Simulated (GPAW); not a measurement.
Two runs on MgTe (P6_3mc).

The structure is hexagonal, space group P6_3mc (No. 186). Conventional cell: a = 4.520 Å, b = 4.520 Å, c = 7.330 Å, α = 90.00°, β = 90.00°, γ = 120.00°. Mg has 4 Te at 2.74 to 2.82 Å nearest. Nearest to Te lie 4 Mg at 2.74 to 2.82 Å. Farther neighbours and most contacts between anions are not listed.

```xyz
4
Lattice="4.5200 0.0000 0.0000 -2.2600 3.9144 0.0000 0.0000 0.0000 7.3300" Properties=species:S:1:pos:R:3 pbc="T T T"
Mg    0.0000    2.6096    0.0000
Mg    2.2600    1.3048    3.6650
Te    0.0000    2.6096    2.8220
Te    2.2600    1.3048    6.4870
```

The cell and positions come from the Crystallography Open Database and are kept as given unless a step says otherwise. Spin-orbit coupling is left out unless a run names it.

The first (GPAW, G0W0 on PBE, PAW, 3×3×2 mesh, 97 bands, screening to 48 eV, Godby-Needs plasmon pole) moved the gap on the mesh from 2.57 eV to 3.58 eV.

Question: What gap does the second give (GPAW, one-shot PBE0 on PBE, PAW, 3×3×2 mesh, static)?

4.05 eV, that is +0.48 eV from the first. A hybrid holds a fixed share of exchange, and no screening is computed.

The 3×3×2 mesh is coarse for this cell, which bears on the long-range parts of exchange and screening.

Wall times in the study that this comes from, which may hold more runs than are used here (GPAW, MgTe, 4 atoms, cutoff 450 eV), all on 4 MPI ranks of Arm Neoverse V2, shared host:

| run | level | k-mesh | bands | screening cutoff | frequencies | wall time |
| --- | --- | --- | --- | --- | --- | --- |
| SCF | PBE | 6×6×4 | – | – | – | 8 s |
| states at fixed density | PBE | 3×3×2 | 220 | – | – | 37 s |
| G0W0 | PBE | 3×3×2 | 97 | 48 eV | plasmon pole | 11 s |
| hybrid levels | PBE0 on PBE | 3×3×2 | – | – | – | 2.3 s |

Each time is that of one step. Some steps read the files of earlier runs, which need not all be listed here.

[Paths, hosts, dates, memory and timing lines, banners, echoed tables and standing remarks are left out of the program output.]

[Logs are printed without paths, hosts, clocks, repeated set-up lines and the standing remarks that a program may print on its own settings, such as how far it seeks lower states.]

[Runs of the session that timed out or met a known fault of the program may be left out.]

[Hosts, paths, dates, database ids (printed as entryN), source tags and the programs' standing remarks are cut or masked in the printed files.]
